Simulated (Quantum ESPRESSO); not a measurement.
## V2O3 (Karelianite): parallel and opposed starts

Wanted: the moments of V2O3 (Karelianite) and the energy of each order that was tried.

Program: Quantum ESPRESSO 7.5. Level of theory: PBEsol with U = 3.2 eV on V d (ortho-atomic projectors); plane waves with GBRV 1.5 PBEsol potentials, no spin-orbit coupling. Results are calculated unless marked as measured.

**1. Starting point**

The structure is trigonal, space group R-3c (No. 167). The conventional cell has a = 4.952 Å, b = 4.952 Å, c = 14.002 Å, α = 90.00°, β = 90.00°, γ = 120.00°. Nearest to V lie 6 O at 1.96 to 2.06 Å. Nearest to O lie 4 V at 1.96 to 2.06 Å. Farther neighbours and most contacts between anions are not listed.

The cell comes from the Crystallography Open Database.

**2. Start 1: ferro ++++**

The signs are those of the starting moments on the seeded atoms, the atoms that are given a moment.

pw.in reads:

```
&CONTROL
  calculation = 'scf'
  prefix = 'pwscf'
  outdir = './tmp'
  pseudo_dir = './pseudo'
  disk_io = 'nowf'
/
&SYSTEM
  ibrav = 0
  nat = 10
  ntyp = 2
  ecutwfc = 40
  ecutrho = 280
  nbnd = 62
  occupations = 'smearing'
  smearing = 'fd'
  degauss = 0.00367493
  nspin = 2
  starting_magnetization(1) = 0.1538
  starting_magnetization(2) = 0
/
&ELECTRONS
  conv_thr = 2d-08
  electron_maxstep = 150
  mixing_beta = 0.3
/
ATOMIC_SPECIES
V      50.9415 v_pbesol_v1.4.uspp.F.UPF
O      15.9990 o_pbesol_v1.2.uspp.F.UPF
CELL_PARAMETERS angstrom
   2.4760000000    1.4295192665    4.6673333333
  -2.4760000000    1.4295192665    4.6673333333
   0.0000000000   -2.8590385330    4.6673333333
ATOMIC_POSITIONS crystal
V       0.3463000000    0.3463000000    0.3463000000
V       0.1537000000    0.1537000000    0.1537000000
V       0.6537000000    0.6537000000    0.6537000000
V       0.8463000000    0.8463000000    0.8463000000
O       0.5650000000    0.9350000000    0.2500000000
O       0.2500000000    0.5650000000    0.9350000000
O       0.9350000000    0.2500000000    0.5650000000
O       0.4350000000    0.0650000000    0.7500000000
O       0.7500000000    0.4350000000    0.0650000000
O       0.0650000000    0.7500000000    0.4350000000
K_POINTS automatic
6 6 6 0 0 0
HUBBARD {ortho-atomic}
U V-3d 3.2000
```

Command:

```
$ OMP_NUM_THREADS=1 mpirun -n 4 pw.x -nk 4 -in pw.in > pw.out
```

What it wrote:

```text
Program PWSCF v.7.5 starts

     Message from routine setup:
     using ibrav=0 with symmetry is DISCOURAGED, use correct ibrav instead

     K-points division:     npool     =       4
     Subspace diagonalization in iterative solution of the eigenvalue problem:

     G-vector sticks info
     --------------------
     sticks:   dense  smooth     PW     G-vecs:    dense   smooth      PW
     Sum        1917    1091    339                52895    22817    3895

     Using Slab Decomposition

     bravais-lattice index     =            0
     lattice parameter (alat)  =      10.3432  a.u.
     unit-cell volume          =     668.8940 (a.u.)^3
     number of atoms/cell      =           10
     number of atomic types    =            2
     number of electrons       =        88.00
     number of Kohn-Sham states=           62
     kinetic-energy cutoff     =      40.0000  Ry
     charge density cutoff     =     280.0000  Ry
     scf convergence threshold =      2.0E-08
     mixing beta               =       0.3000
     number of iterations used =            8  plain     mixing
     Exchange-correlation= SLA  PW   PSX  PSC
                           (   1   4  10   8   0   0   0)
     Hubbard projectors: ortho-atomic
     Hubbard parameters of DFT+U (Dudarev formulation) in eV:
     U(V-3d) =  3.2000

     Internal variables: lda_plus_u =T, lda_plus_u_kind = 0

     Internal variables: orbital_resolved =F, hub_pot_fix =F, apply_U = F

     celldm(1)=  10.343226  celldm(2)=   0.000000  celldm(3)=   0.000000
     celldm(4)=   0.000000  celldm(5)=   0.000000  celldm(6)=   0.000000

     crystal axes: (cart. coord. in units of alat)
               a(1) = (   0.452370   0.261176   0.852730 )
               a(2) = (  -0.452370   0.261176   0.852730 )
               a(3) = (   0.000000  -0.522352   0.852730 )

     reciprocal axes: (cart. coord. in units 2 pi/alat)
               b(1) = (  1.105291  0.638140  0.390901 )
               b(2) = ( -1.105291  0.638140  0.390901 )
               b(3) = (  0.000000 -1.276280  0.390901 )

     PseudoPot. # 1 for V  read from file:
     v_pbesol_v1.4.uspp.F.UPF
     Pseudo is Ultrasoft + core correction, Zval = 13.0
     Generated by new atomic code, or converted to UPF format
     Using radial grid of  853 points,  6 beta functions with:
                l(1) =   0
                l(2) =   0
                l(3) =   1
                l(4) =   1
                l(5) =   2
                l(6) =   2
     Q(r) pseudized with  8 coefficients,  rinner =    1.100   1.100   1.100
                                                       1.100   1.100

     PseudoPot. # 2 for O  read from file:
     o_pbesol_v1.2.uspp.F.UPF
     Pseudo is Ultrasoft + core correction, Zval =  6.0
     Generated by new atomic code, or converted to UPF format
     Using radial grid of  737 points,  5 beta functions with:
                l(1) =   0
                l(2) =   0
                l(3) =   1
                l(4) =   1
                l(5) =   2
     Q(r) pseudized with  8 coefficients,  rinner =    0.900   0.900   0.900
                                                       0.900   0.900

     atomic species   valence    mass     pseudopotential
     V                13.00    50.94150     V ( 1.00)
     O                 6.00    15.99900     O ( 1.00)

     Starting magnetic structure
     atomic species   magnetization
     V               0.154
     O               0.000

     12 Sym. Ops., with inversion, found ( 6 have fractional translation)

   Cartesian axes

     site n.     atom                  positions (alat units)
         1        V      tau(   1) = (  -0.0000000  -0.0000000   0.8859015  )
         2        V      tau(   2) = (   0.0000000   0.0000000   0.3931939  )
         3        V      tau(   3) = (  -0.0000000  -0.0000000   1.6722893  )
         4        V      tau(   4) = (   0.0000000   0.0000000   2.1649968  )
         5        O      tau(   5) = (  -0.1673768   0.2611758   1.4922779  )
         6        O      tau(   6) = (  -0.1424965  -0.2755404   1.4922779  )
         7        O      tau(   7) = (   0.3098732   0.0143647   1.4922779  )
         8        O      tau(   8) = (   0.1673768  -0.2611758   1.0659128  )
         9        O      tau(   9) = (   0.1424965   0.2755404   1.0659128  )
        10        O      tau(  10) = (  -0.3098732  -0.0143647   1.0659128  )

     number of k points=    32  Fermi-Dirac smearing, width (Ry)=  0.0037
                       cart. coord. in units 2pi/alat
        k(    1) = (   0.0000000   0.0000000   0.0000000), wk =   0.0046296
        k(    2) = (   0.0000000  -0.2127133   0.0651502), wk =   0.0277778
        k(    3) = (   0.0000000  -0.4254266   0.1303004), wk =   0.0277778
        k(    4) = (   0.0000000   0.6381399  -0.1954506), wk =   0.0138889
        k(    5) = (  -0.1842151  -0.1063566   0.1303004), wk =   0.0277778
        [... 27 further k-points ...]

     Dense  grid:    52895 G-vectors     FFT dimensions: (  60,  60,  60)

     Smooth grid:    22817 G-vectors     FFT dimensions: (  48,  48,  48)

     Check: negative core charge=   -0.000004
     Generating pointlists ...
     new r_m :   0.1479 (alat units)  1.5302 (a.u.) for type    1
     new r_m :   0.1479 (alat units)  1.5302 (a.u.) for type    2

     Initial potential from superposition of free atoms

     starting charge      87.9954, renormalised to      88.0000

     negative rho (up, down):  9.191E-04 6.613E-04

     STARTING HUBBARD OCCUPATIONS:

     =================== HUBBARD OCCUPATIONS ===================
     ------------------------ ATOM    1 ------------------------
     Tr[ns(  1)] (up, down, total) =   3.00000  0.00000  3.00000
     Atomic magnetic moment for atom   1 =   3.00000
     [... lines left out ...]
     ------------------------ ATOM    2 ------------------------
     Tr[ns(  2)] (up, down, total) =   3.00000  0.00000  3.00000
     Atomic magnetic moment for atom   2 =   3.00000
     [... lines left out ...]
     ------------------------ ATOM    3 ------------------------
     Tr[ns(  3)] (up, down, total) =   3.00000  0.00000  3.00000
     Atomic magnetic moment for atom   3 =   3.00000
     [... lines left out ...]
     ------------------------ ATOM    4 ------------------------
     Tr[ns(  4)] (up, down, total) =   3.00000  0.00000  3.00000
     Atomic magnetic moment for atom   4 =   3.00000
     [... lines left out ...]
     Number of occupied Hubbard levels =   12.0000

     Atomic wfc used for Hubbard projectors are orthogonalized

     Starting wfcs are   64 randomized atomic wfcs

     Self-consistent Calculation

     iteration #  1     ecut=    40.00 Ry     beta= 0.30
     Davidson diagonalization with overlap
     ethr =  1.00E-02,  avg # of iterations =  3.7

     =================== HUBBARD OCCUPATIONS ===================
     ------------------------ ATOM    1 ------------------------
     Tr[ns(  1)] (up, down, total) =   2.46774  0.39788  2.86562
     Atomic magnetic moment for atom   1 =   2.06985
     [... lines left out ...]
     ------------------------ ATOM    2 ------------------------
     Tr[ns(  2)] (up, down, total) =   2.46774  0.39788  2.86562
     Atomic magnetic moment for atom   2 =   2.06985
     [... lines left out ...]
     ------------------------ ATOM    3 ------------------------
     Tr[ns(  3)] (up, down, total) =   2.46774  0.39788  2.86562
     Atomic magnetic moment for atom   3 =   2.06985
     [... lines left out ...]
     ------------------------ ATOM    4 ------------------------
     Tr[ns(  4)] (up, down, total) =   2.46774  0.39788  2.86562
     Atomic magnetic moment for atom   4 =   2.06985
     [... lines left out ...]
     Number of occupied Hubbard levels =   11.4625

     negative rho (up, down):  7.157E-05 2.960E-03

     total energy              =    -772.75336206 Ry
     estimated scf accuracy    <       2.72403558 Ry

     total magnetization       =     8.00 Bohr mag/cell
     absolute magnetization    =     8.53 Bohr mag/cell

     iteration #  2     ecut=    40.00 Ry     beta= 0.30
     Davidson diagonalization with overlap
     ethr =  3.10E-03,  avg # of iterations =  2.1

     negative rho (up, down):  0.000E+00 4.115E-03

     total energy              =    -773.33736821 Ry
     estimated scf accuracy    <       0.21556160 Ry

     total magnetization       =     8.00 Bohr mag/cell
     absolute magnetization    =     8.98 Bohr mag/cell

     iteration #  3     ecut=    40.00 Ry     beta= 0.30
     Davidson diagonalization with overlap
     ethr =  2.45E-04,  avg # of iterations =  2.1

     negative rho (up, down):  0.000E+00 6.296E-03

     total energy              =    -773.38818649 Ry
     estimated scf accuracy    <       0.08803576 Ry

     total magnetization       =     8.00 Bohr mag/cell
     absolute magnetization    =     8.84 Bohr mag/cell

     [... further iterations left out ...]

     iteration # 11     ecut=    40.00 Ry     beta= 0.30
     Davidson diagonalization with overlap
     ethr =  2.04E-08,  avg # of iterations =  1.5

     negative rho (up, down):  0.000E+00 7.609E-03

     total energy              =    -773.42959022 Ry
     estimated scf accuracy    <       0.00000164 Ry

     total magnetization       =     8.00 Bohr mag/cell
     absolute magnetization    =     8.57 Bohr mag/cell

     iteration # 12     ecut=    40.00 Ry     beta= 0.30
     Davidson diagonalization with overlap
     ethr =  1.86E-09,  avg # of iterations =  1.6

     negative rho (up, down):  0.000E+00 7.608E-03

     total energy              =    -773.42959184 Ry
     estimated scf accuracy    <       0.00000010 Ry

     total magnetization       =     8.00 Bohr mag/cell
     absolute magnetization    =     8.57 Bohr mag/cell

     iteration # 13     ecut=    40.00 Ry     beta= 0.30
     Davidson diagonalization with overlap
     ethr =  1.09E-10,  avg # of iterations =  2.0

     negative rho (up, down):  0.000E+00 7.608E-03

     total energy              =    -773.42959194 Ry
     estimated scf accuracy    <       0.00000003 Ry

     total magnetization       =     8.00 Bohr mag/cell
     absolute magnetization    =     8.57 Bohr mag/cell

     iteration # 14     ecut=    40.00 Ry     beta= 0.30
     Davidson diagonalization with overlap
     ethr =  2.85E-11,  avg # of iterations =  1.5

     negative rho (up, down):  0.000E+00 7.607E-03

     Magnetic moment per site  (integrated on atomic sphere of radius R)
     atom   1 (R=0.148)  charge=  9.7293  magn=  1.5483
     atom   2 (R=0.148)  charge=  9.7293  magn=  1.5483
     atom   3 (R=0.148)  charge=  9.7293  magn=  1.5483
     atom   4 (R=0.148)  charge=  9.7293  magn=  1.5483
     atom   5 (R=0.148)  charge=  5.4709  magn= -0.0386
     atom   6 (R=0.148)  charge=  5.4709  magn= -0.0386
     atom   7 (R=0.148)  charge=  5.4709  magn= -0.0386
     atom   8 (R=0.148)  charge=  5.4709  magn= -0.0386
     atom   9 (R=0.148)  charge=  5.4709  magn= -0.0386
     atom  10 (R=0.148)  charge=  5.4709  magn= -0.0386

     End of self-consistent calculation

     =================== HUBBARD OCCUPATIONS ===================
     ------------------------ ATOM    1 ------------------------
     Tr[ns(  1)] (up, down, total) =   2.69679  0.65401  3.35080
     Atomic magnetic moment for atom   1 =   2.04277
     [... lines left out ...]
     ------------------------ ATOM    2 ------------------------
     Tr[ns(  2)] (up, down, total) =   2.69679  0.65401  3.35080
     Atomic magnetic moment for atom   2 =   2.04277
     [... lines left out ...]
     ------------------------ ATOM    3 ------------------------
     Tr[ns(  3)] (up, down, total) =   2.69679  0.65401  3.35080
     Atomic magnetic moment for atom   3 =   2.04277
     [... lines left out ...]
     ------------------------ ATOM    4 ------------------------
     Tr[ns(  4)] (up, down, total) =   2.69679  0.65401  3.35080
     Atomic magnetic moment for atom   4 =   2.04277
     [... lines left out ...]
     Number of occupied Hubbard levels =   13.4032

     [... lines left out ...]
     the Fermi energy is    12.6763 ev

!    total energy              =    -773.42959200 Ry
     estimated scf accuracy    <          1.5E-09 Ry
     smearing contrib. (-TS)   =      -0.00041550 Ry
     internal energy E=F+TS    =    -773.42917650 Ry

     The total energy is F=E-TS. E is the sum of the following terms:
     one-electron contribution =    -273.93945043 Ry
     hartree contribution      =     183.53379553 Ry
     xc contribution           =    -121.59899179 Ry
     ewald contribution        =    -561.98757545 Ry
     Hubbard energy            =       0.56304563 Ry

     total magnetization       =     8.00 Bohr mag/cell
     absolute magnetization    =     8.57 Bohr mag/cell

     convergence has been achieved in  14 iterations

=------------------------------------------------------------------------------=
   JOB DONE.
=------------------------------------------------------------------------------=
```

Wall time 2 min (4 MPI ranks of Arm Neoverse V1, shared host); peak memory 0.81 GiB.

Spin moment in the atom's sphere by atom:

```
atom  spin moment in the atom's sphere (μB)
  V1                                   1.55
  V2                                   1.55
  V3                                   1.55
  V4                                   1.55
  O5                                  -0.04
  O6                                  -0.04
  O7                                  -0.04
  O8                                  -0.04
  O9                                  -0.04
 O10                                  -0.04
```

This step gave:

| Property | Result |
| --- | --- |
| smearing term TS | 0.005653 eV |
| magnetization | 8 μB |
| absolute magnetization | 8.568 μB |
| final state | ferromagnetic |

Spin density in the ac plane of the conventional cell at fractional y = 0.000, with atoms of V and O within 0.2 Å of it.

Ten even steps from '0' (-0.1 e/Å³) to '9' (1.7 e/Å³), each cell a mean:
```
00000000000000
00000000000000
10000000000123
86100000000139
24100000000001
00000000000000
00000000000000
56200000000002
63100000000149
00000000000011
00000000000000
00000000000000
00000000000000
00000000000000
13100000000001
86200000000139
10000000000123
00000000000000
00000000000000
31000000000147
78200000000026
11100000000000
00000000000000
00000000000000
```
Columns run along a (5.0 Å), rows up along c (14.0 Å), edges of the conventional cell, whose origin can differ from the input's. Atoms in or near the plane, at fractional coordinates: V at (0.00, 0.35), V at (0.00, 0.15), V at (0.00, 0.65), V at (0.00, 0.85), O at (0.31, 0.25), O at (0.33, 0.92), O at (0.35, 0.58), O at (0.68, 0.75), O at (0.67, 0.08), O at (0.65, 0.42).

Valence density in the ac plane of the conventional cell at fractional y = 0.000, with atoms of V and O within 0.2 Å of it. It is the smooth field of the valence electrons, not physical close to the nuclei.

Ten even steps from '_' (0 e/Å³) to '@' (10 e/Å³), each cell a mean:
```
____________________________
______::++++::______________
--..__..----..__________..--
####..__________________--@@
==::____________________..--
________________::++==..____
________________..==--..____
##==____________________..**
##**..__________________--@@
..____::++++::____________..
______..----..______________
____________________________
__________________..________
______________..--++--______
==..____________::==::____--
####..__________________--@@
==::____..______________..==
______--++==..______________
______::==--________________
**--____________________::##
##**..____________..____::%%
..____________..==++--..__..
________________::==::______
____________________________
```
Columns run along a (5.0 Å), rows up along c (14.0 Å), edges of the conventional cell, whose origin can differ from the input's. Atoms in or near the plane, at fractional coordinates: V at (0.00, 0.35), V at (0.00, 0.15), V at (0.00, 0.65), V at (0.00, 0.85), O at (0.31, 0.25), O at (0.33, 0.92), O at (0.35, 0.58), O at (0.68, 0.75), O at (0.67, 0.08), O at (0.65, 0.42).

(Part 1 of 2 ends here.)

[Logs and program files are shortened in this print: banners, set-up blocks, solver, clock and traceback lines can be left out without a mark of their own.]

[Logs are printed without paths, hosts, clocks, repeated set-up lines and the standing remarks that a program may print on its own settings, such as how far it seeks lower states.]

[Hosts, paths, dates, database ids (printed as entryN), source tags and the programs' standing remarks are cut or masked in the printed files.]

[Where a cell is said to come from a database of computed structures, the database is the Materials Project.]
